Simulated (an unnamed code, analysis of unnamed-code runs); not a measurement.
Records of electronic-structure calculations.

**Li2ZnCl4 (Fd-3m):Zn_i (−1), core-level shifts**

The cell holds 57 atoms: 16 Li, 9 Zn and 32 Cl. Cell: a = 10.232 Å, b = 10.232 Å, c = 10.232 Å, α = 90.0°, β = 90.0°, γ = 90.0°. It derives from Li2ZnCl4 (space group Fd-3m). Nearest the centre at fractional (0.125, 0.409, 0.341): Zn57 at 0.23 Å, Zn21 at 2.27 Å, Zn18 at 2.28 Å, Cl46 at 2.56 Å, Cl49 at 2.56 Å, Cl31 at 2.92 Å, Cl33 at 2.92 Å, Cl53 at 3.22 Å.

| Item | Value |
| --- | --- |
| method | plane-wave PAW DFT, PBEsol; single point of a charged defect supercell with a full core hole on one atom; PAW set soft_1 (and 1 further level or step) |
| program | unnamed code and analysis of the unnamed code runs 0.2.0 |
| settings of one run | cutoff 420 eV, 1×1×1 k-mesh, smearing width 0.01 eV, host energy dense -1134.41 eV/atom, host miss at planned k 0.00644453 eV/atom, planned k 1x1x1 Gamma-centred, hole atom 52, distance 3.221 Å, PAW set soft 1, cell from the host's, relaxed in a run of its own |
| cost | 7 runs, 2.1 min in all on 4 threads of Arm Neoverse V1, shared host (the runs of this entry) |
| notes | The run is spin-polarised, with a total moment of 1.00 μB a cell (absolute 1.13). One k-point samples the zone, so gaps and level spacings can miss the band edges. Keep in mind: sampling at the zone centre alone can move energies of charged and open-shell states by tenths of an eV or more in cells of this size; PBEsol makes the gap too small and tends to spread out bound carriers. |
| shift of Zn 2p on Zn57, 0.2 Å from the centre | -1.07 eV |
| shift of Zn 2p on Zn21, 2.3 Å from the centre | -0.77 eV |
| shift of Cl 2p on Cl31, 2.9 Å from the centre | -0.71 eV |
| shift of Cl 2p on Cl46, 2.6 Å from the centre | -0.64 eV |

The largest shift is -1.07 eV, on Zn57: a lower binding energy, as for an atom that has gained charge or whose hole is screened by the defect's electrons. Total-energy differences hold the final-state screening. The far atom is only some ångströms off, so it stands for the bulk roughly; holes see their images.

[Hosts, paths, dates, database ids (printed as entryN), source tags and the programs' standing remarks are cut or masked in the printed files.]
